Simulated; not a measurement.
# Sb (R-3m, 2 atoms in the cell): free strain along c against strain, fitted and tested on a withheld row

System: Sb (R-3m, 2 atoms in the cell), 2 Sb in the cell. From the study “Sb (R-3m, 2 atoms in the cell) under biaxial strain in the (0001) plane, that of a and b”.

Method: DFT LDA, scalar-relativistic, plane waves, PAW; PAW set soft_1. Settings shared by all rows: cutoff 420 eV, 12×12×12 k-mesh. Spin-orbit coupling is left out, which can matter for the heavy elements here. The PAW files were made for PBE; the program adapts parts of them to the functional of the run, but their partial waves stay those of PBE, an approximation that was not tested in this session. Only the zone centre was solved, so an instability at another wavevector cannot show here.

Stress is positive in compression; energies are extrapolated to zero smearing, and E0 is that at rest; the edges not held and the atoms are relaxed in each cell; all runs use 12×12×12 k points and Methfessel-Paxton smearing of 0.2 eV.

Computed values, one withheld:

```csv
strain (%),free strain along c (%)
-4,4.938
-3,3.555
-2,2.304
-1,1.083
0,0.000
1,-0.990
2,-1.982
3,-2.989
4,?
```

Q: Choose a law, fit it, and give the withheld free strain along c (strain = 4 %).

**Law.** A free edge answers a strain in proportion at first, so a cubic holds the ratio and its change. In symbols, y = c0 + c1 x + c2 x² + c3 x³, both in %, with free strain along c in %.

**Fit.** Least squares on 8 rows gives c0 = 0.02216, c1 = -1.05369, c2 = 0.029205 and c3 = -0.0037803.

```csv
strain (%),computed,fit,computed − fit
-4,4.938,4.9461,-0.0081
-3,3.555,3.5481,0.0069
-2,2.304,2.2766,0.0274
-1,1.083,1.1088,-0.0258
0,0.000,0.0222,-0.0222
1,-0.990,-1.0061,0.0161
2,-1.982,-1.9986,0.0166
3,-2.989,-2.9781,-0.0109
```

At zero strain the ratio is −c1 = 1.05, the biaxial relaxation ratio of this plane.

**Prediction.** At strain = 4 % the law predicts -3.9673 %. The computed value is -4.018 %, 0.0507 below the prediction (1.3 % of it). The row lies beyond the fitted rows, so this is an extrapolation. The miss is 2.8 times the rms residual of the fit, 0.0183.

Wall times in the study that this comes from, which may hold more runs than are used here (LDA, Sb, 2 atoms, k-mesh 12×12×12, cutoff 420 eV), all on 4 threads of Intel Xeon at 2.50GHz (Skylake/Cascade Lake), shared host:

| run | runs | wall time |
| --- | --- | --- |
| cell relaxation | 10 | 25 to 48 s each |
| DFPT phonons | 9 | 80 to 93 s each |

[Logs are printed without paths, hosts, clocks, repeated set-up lines and the standing remarks that a program may print on its own settings, such as how far it seeks lower states.]

[Hosts, paths, dates, database ids (printed as entryN), source tags and the programs' standing remarks are cut or masked in the printed files.]
